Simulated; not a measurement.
# V_Cl (+1) in a 54-atom cell of SrCl2 (Fm-3m), part 2 of 2

Aim: the structure, spin and electronic states of V_Cl in SrCl2 (Fm-3m) with charge +1. The model is a cell of 54 host atoms with 1 Cl taken out.

Plane-wave PAW DFT, PBEsol; relaxation and single points of a defect supercell at fixed charge in a uniform background.

So far: Set-up; Relaxing the atoms, PBEsol.

## 3. Single point

Level of this step: plane-wave PAW DFT, PBEsol; single point of a charged defect supercell on the structure relaxed with PBEsol.

Defect states can disperse in a cell of this size, so the energy is taken again at a 2×2×2 shifted mesh, on the relaxed structure. This run also reports how far each state near the gap is spread.

The sampling is now a 2×2×2 shifted mesh.

The input, qp1.point/input.yaml:

```yaml
crystal:
  checkpoint: "../qp1.relax.run"
  host: checkpoint
total_charge: 1
basis:
  ecutwfc: 420
  xc_grid: 2
hamiltonian:
  xc: pbesol
kpoints:
  mp_grid: { grid: [2, 2, 2], shift: [0.5, 0.5, 0.5] }
scf:
  occupations: { method: fermi_dirac, width: 0.01 }
  max_iter: 80
output:
  forces: true
  eigenvalues: true
  charged_corrections:
    epsilon: 3.02
    static_epsilon: 7.8
    defect_position: [0.625, 0.416667, 0.416667]
  eigenstates: { localisation: true }
  populations: true
  band_densities: [{ bands: [v1, v1] }, { bands: [c1, c1] }]
  write_density: true
  write_potential: true
  volumetric_format: npy
checkpoint:
  read: "../qp1.relax.run"
  write: "../qp1.point.run"
  compress: false
  write_wavefunctions: false
  write_every: 100000
```

Launch:

```
dft run input.yaml --threads 4 --pin off --max-ram 7536MiB --backend cpu --events-out ev --progress --plain --runs-dir out
```

Numbers of over 12 decimals in the logs are rounded to 6 here.

Output:

```text
[...]
crystal.checkpoint: the structure is that of <dir>, a `relax` run, at its step 4: its result, under pbesol at a charge of 1 e; 53 atoms read, 0 with a starting moment; crystal.structure_sha256 for this input is
[...]
Crystal: 53 atoms, lattice volume = 1483.219 Å³
Basis set: ecut = 420 eV, 29085 PW (Γ), exchange–correlation on 144×200×200 points (8 copies of the dense FFT grid, shifted against one another)
Bands: 265, of which v1, the nominal top of the filled ones, is band 212 counted from 1 (211 counted from 0)
Symmetry: 1 space group operations
[...]
k-points: 4 of 8 (time reversal used)
[...]
Stability of the state it starts from, as read at its close in the unpolarized treatment: not read negative (Ritz values of 1 − χ₀K, real part plus size of imaginary part, from 0.99 to 2.0, by its mixing steps under no symmetry)
[...]
iter 1 solved again at ethr=9.40e-8 eV; its pass at ethr=3.10e-3 eV (dr2=3.99e-4 eV) is discarded
[...]
SCF iter   4: F=-100127.191614 eV  HF=-100127.191614 eV  |F-HF|=7.29e-8  |Δ(HF+E_count)|=   5.08e-7  Δρ=9.00e-7  dr2=2.55e-8  ethr=2.36e-11  ⟨swp⟩=16.0  Hψ=9202  notcnv=0
SCF 1 converged in 4 iterations: F = -100127.191614 eV  dr2 = 2.55e-8
[...]
SCF converged after 4 iterations
Free energy (F): -100127.191614 eV
[...]
Internal energy: -100127.191614 eV  (E = F + TS)
E sigma→0 (E₀):  -100127.191614 eV
Fermi energy:    5.726563 eV
[...]
--- Forces (eV/Å), atoms counted from 1 ---
  atom   1  Sr    -0.00428623     0.00211579     0.00118879
  atom   2  Cl    -0.00136634     0.00281281     0.00289936
  [... 2 atoms left out ...]
  atom   5  Cl     0.00259233    -0.00077069     0.00565686
  [... 5 atoms left out ...]
  atom  11  Cl     0.00348384     0.00684993    -0.00108611
  [... 1 atom left out ...]
  atom  13  Sr    -0.00677735     0.00074432    -0.00136616
  atom  14  Cl    -0.00503049     0.00192860     0.00304198
  [... 14 atoms left out ...]
  atom  29  Cl     0.00633554     0.00039416     0.00124532
  [... 2 atoms left out ...]
  atom  32  Cl     0.00056029    -0.00400018     0.00195413
  [... 5 atoms left out ...]
  atom  38  Cl     0.00001410     0.00137133    -0.00190115
  [... 1 atom left out ...]
  atom  40  Sr    -0.00807737    -0.00079046    -0.00183223
  [... 1 atom left out ...]
  atom  42  Sr     0.00528267     0.00621144    -0.00296833
  [... 5 atoms left out ...]
  atom  48  Sr     0.00751599    -0.00223552     0.00852553
  [... 5 atoms left out ...]
  max |Σ_I F_I| component: 9.37e-6 eV/Å
--- Charged-cell corrections in eV (Makov–Payne, q = +1.000 e, ε = 3.020 of the electrons, 7.800 with the ions) ---
[...]
E_corr1          = +0.586238  (monopole, q²α_M/2εL)
  F Makov-Payne    = n/a  (the rows are of the electrons' constant alone; dft place-levels tells what screens the charge)
[...]
--- Band table (eV) ---
[...]
[... further k-points left out ...]
--- Löwdin populations: 53 sites ---
  site symbol       q [e]
     0     Sr      8.3576
     1     Cl      7.7028
  [... 2 atoms left out ...]
     4     Cl      7.7179
  [... 5 atoms left out ...]
    10     Cl      7.7178
  [... 1 atom left out ...]
    12     Sr      8.3484
    13     Cl      7.7182
  [... 14 atoms left out ...]
    28     Cl      7.7154
  [... 2 atoms left out ...]
    31     Cl      7.7184
  [... 5 atoms left out ...]
    37     Cl      7.7185
  [... 1 atom left out ...]
    39     Sr      8.3481
  [... 1 atom left out ...]
    41     Sr      8.3488
  [... 5 atoms left out ...]
    47     Sr      8.3488
  [... 5 atoms left out ...]
  spilling = 0.008614 (of n_electrons = 424.000000)
--- Band densities, each state counted as filled ---
  window                                       electrons  max residual (eV)  cut levels
  bands: [v1, v1]                               2.000000             1.4e-9           0
  bands: [c1, c1]                               2.000000             1.3e-4           0
```

The job ended after 2 min (4 threads of Arm Neoverse V1, shared host; peak memory 6.1 GiB; 7.5 min of CPU time).

Under PBEsol at a 2×2×2 shifted mesh the largest force component on this structure is 0.01 eV/Å.

From eigenstates.tsv, first k-point; energies on the run's zero. The participation number counts the atoms that a state is spread over, of 53; bands count from 0.

```
spin  band  energy (eV)  occupation  participation  largest share on  share
both   206        2.886        2.00           25.7              Cl30   0.06
both   207        2.896        2.00           28.8              Cl53   0.07
both   208        2.920        2.00           30.5              Cl23   0.05
both   209        2.962        2.00           26.9              Cl46   0.06
both   210        3.040        2.00           29.1              Cl46   0.05
both   211        3.052        2.00           29.3              Cl17   0.06
both   212        8.370        0.00           28.0              Cl29   0.06
both   213        8.908        0.00           45.0              Sr28   0.04
both   214        8.927        0.00           42.9              Sr40   0.05
both   215        8.968        0.00           40.2               Sr4   0.05
both   216        8.987        0.00           39.2              Sr40   0.06
```

Under PBEsol at the first k-point of a 2×2×2 shifted mesh, the highest filled state is spread over 29 of 53 atoms, and the lowest empty one, 5.32 eV above it, is spread over 28 of 53 atoms.

Löwdin populations of the atoms near the centre, and their excess over far atoms of the same element, which can also hold differences between inequivalent host sites (the log counts sites from 0):

```
atom  distance from the centre (Å)  electrons  excess
 Cl5                          3.17      7.718   0.006
Cl32                          3.17      7.718   0.007
Sr40                          3.17      8.348  -0.010
Cl38                          3.17      7.718   0.007
Cl14                          3.17      7.718   0.007
Cl29                          3.18      7.715   0.004
Cl11                          3.18      7.718   0.006
Sr13                          3.18      8.348  -0.010
```

Smooth density of the highest filled band in the bc plane at fractional x = 0.625, through the centre, with atoms of Cl within 0.45 Å of it.

Values in units of 1e-2 Å⁻³, 13 rows by 16 columns, each cell a mean:
```
0.0 0.1 0.2 0.1 0.0 0.0 0.0 0.0 0.0 0.0 0.0 0.0 0.0 0.0 0.0 0.0
0.0 0.0 0.0 0.0 0.0 0.1 0.1 0.0 0.0 0.0 0.1 0.1 0.0 0.0 0.0 0.0
0.3 0.5 0.1 0.0 0.0 0.5 1.3 0.3 0.0 0.0 0.3 1.3 0.6 0.1 0.0 0.0
0.2 0.5 0.2 0.0 0.0 0.1 0.8 1.1 0.1 0.0 0.1 0.9 1.5 0.5 0.0 0.0
0.0 0.1 0.1 0.0 0.0 0.0 0.1 0.3 0.1 0.0 0.0 0.1 0.3 0.2 0.0 0.0
0.0 0.0 0.0 0.0 0.0 0.0 0.0 0.0 0.0 0.0 0.0 0.0 0.0 0.0 0.0 0.0
0.2 0.4 0.1 0.0 0.0 0.0 0.0 0.0 0.0 0.0 0.2 0.6 0.2 0.0 0.0 0.0
0.6 1.1 0.5 0.0 0.0 0.0 0.0 0.0 0.0 0.0 0.2 1.1 1.2 0.4 0.0 0.0
0.1 0.4 0.2 0.0 0.0 0.0 0.0 0.0 0.0 0.0 0.0 0.1 0.5 0.4 0.0 0.0
0.0 0.0 0.0 0.0 0.0 0.0 0.0 0.0 0.0 0.0 0.0 0.0 0.0 0.0 0.0 0.0
0.6 0.2 0.0 0.0 0.0 0.1 0.1 0.0 0.0 0.0 0.0 0.1 0.0 0.0 0.0 0.1
2.3 1.5 0.4 0.0 0.0 0.3 0.9 0.8 0.0 0.0 0.1 0.5 0.5 0.1 0.0 0.1
0.2 1.7 2.0 0.1 0.0 0.1 0.8 0.4 0.1 0.0 0.0 0.3 0.4 0.2 0.0 0.0
```
Columns run along b (14.7 Å), rows up along c (14.7 Å). Atoms in or near the plane, at fractional coordinates: Cl at (0.08, 0.08), Cl at (0.08, 0.42), Cl at (0.08, 0.75), Cl at (0.42, 0.08), Cl at (0.42, 0.75), Cl at (0.75, 0.08), Cl at (0.75, 0.42), Cl at (0.75, 0.75).

Smooth density of the lowest empty band in the bc plane at fractional x = 0.625, through the centre, with atoms of Cl within 0.45 Å of it.

Ten steps, logarithmic in the rise over the least value, from '0' (0.00 × 1e-2 Å⁻³) to '9' (3.69 × 1e-2 Å⁻³), each cell a mean:
```
11110000000000011100001111000000000011000
01111000000000111111001112222111100011110
00111111111000011111001111222211110001111
00000111111100000000000011110001111000000
00110011222110011100001110001211001111000
01212200122110022220001111102322210111100
00123310000000013332000112210123210122110
00001100001232000110000001222101110122200
10111111111121111111111000012211000122210
11122223345566665443222210000111110111111
11122333456788888765433221000011110011111
00111233456789999887654322100000000000000
01210023456789999998875432101210000111000
01223201346789999999987643102322100111110
00123420024689999999998763100232210011111
00000100001368999999999874010001000001110
01111111112334688888888874132001000000000
11222222222232246777777664122012211110000
00122223333210002455555543100002221110000
00001222333210000123344332100000111111000
01210012222210023201223322101331001111000
01222101222210023331012222101332100111100
11222210012211001222011111100121110011111
11111000001110000000001111100000000000111
```
Columns run along b (14.7 Å), rows up along c (14.7 Å). Atoms in or near the plane, at fractional coordinates: Cl at (0.08, 0.08), Cl at (0.08, 0.42), Cl at (0.08, 0.75), Cl at (0.42, 0.08), Cl at (0.42, 0.75), Cl at (0.75, 0.08), Cl at (0.75, 0.42), Cl at (0.75, 0.75).

Electrostatic potential energy in the bc plane at fractional x = 0.625, through the centre, with atoms of Cl within 0.45 Å of it. With pseudopotentials it is smooth inside the atoms' cores, unlike the true potential.

Ten even steps from '0' (-40 eV) to '9' (10 eV), each cell a mean:
```
78999999998766789999999887678899999998766
78899999999877788999999998778899999999887
89999999999998889999999999998999999999999
99999999999999999999999999999999999999999
85347999999999854589999999997446899999999
83000589999999720016999999996100379999999
98410279998889973003899988998620058999889
89987789988778898767899877789987689998777
78999999998777889999999887678899999998766
78899999999988889999999998777899999999887
88999999999999999999999999988999999999999
99999999999999999999999999999999999999999
85457999999999999999999999997446999999999
83000599999999999999999999996100379999999
98410279999999999999999999998610058998889
89986789988888999999999988889987679988777
78999999998777899999999988778899999998766
78899999998877889999999998877899999999887
88999999999998899999999999998899999999999
99999999999999999999999999999999999999999
86457999999999854689999999997546899999999
83000599999999720026999999996100379999999
98400179998899972003899988999610048999889
89986789988778898767899887789987679998777
```
Columns run along b (14.7 Å; values clipped at the 3rd and 97th percentile), rows up along c (14.7 Å). Atoms in or near the plane, at fractional coordinates: Cl at (0.08, 0.08), Cl at (0.08, 0.42), Cl at (0.08, 0.75), Cl at (0.42, 0.08), Cl at (0.42, 0.75), Cl at (0.75, 0.08), Cl at (0.75, 0.42), Cl at (0.75, 0.75).

From the caveats of place-levels on the PBEsol run of this state at a 2×2×2 shifted mesh, each cut to its opening words:

- charge +1: it parts from the run at its places by a charge that spreads by about 1.6 Å along one vector (1.4 Å or more is wide), by its potential at epsilon 3.02, taken [...]
- charge +1: its displacements don't fall off away from the defect: farther atoms stand 0.063 Å off the host's places

## 4. Results

| Item | Value |
| --- | --- |
| charge | +1 |
| total moment | none, the run has no spin polarisation |
| energy gained in the first finished relaxation of this state as set up | 1.19 eV, from the randomly displaced start |
| largest displacement from the ideal sites | 0.29 Å |
| atoms nearest to the centre | Cl 3.17, Cl 3.17, Sr 3.17, Cl 3.17, Cl 3.17, Cl 3.18, Cl 3.18, Sr 3.18, Sr 3.21, Sr 3.22 Å |
| highest filled state at the first k-point | spread over 29 of 53 atoms |
| lowest empty state at the first k-point | 5.32 eV above it, spread over 28 of 53 atoms |

What this shows: At charge +1 the cell relaxes by 1.19 eV from its start (a figure that depends in part on that start) in its first finished relaxation; after the last one (PBEsol) atoms stand up to 0.29 Å from the ideal sites; at the first k-point the highest filled state is spread over 29 of 53 atoms and the lowest empty one lies 5.32 eV above it. place-levels (PBEsol) holds charge +1 at 0 μB, and puts (+1/0) at 4.42 eV above the valence top, with a gap of 5.25 eV. The energy fell by 1.194 eV from the randomly displaced start; against the sites as typed, Cl38 ends farthest off, by 0.29 Å, once the mean shift is taken out. Against a neutral run at the same places, place-levels reads the difference in charge as wide (1.59 Å where it is widest against the cell, wide from 1.38 Å); the carrier so read can be that of either run. Limits: PBEsol makes the gap too small and tends to spread out bound carriers.

[Logs are printed without paths, hosts, clocks, repeated set-up lines and the standing remarks that a program may print on its own settings, such as how far it seeks lower states.]

[Hosts, paths, dates, database ids (printed as entryN), source tags and the programs' standing remarks are cut or masked in the printed files.]

[A defect's name tells the site on which it was built; relaxed atoms can leave that site.]

[For some hosts the program warned that the k-mesh of the response run may be too coarse for force constants and the static dielectric constant; such warnings are not shown here.]
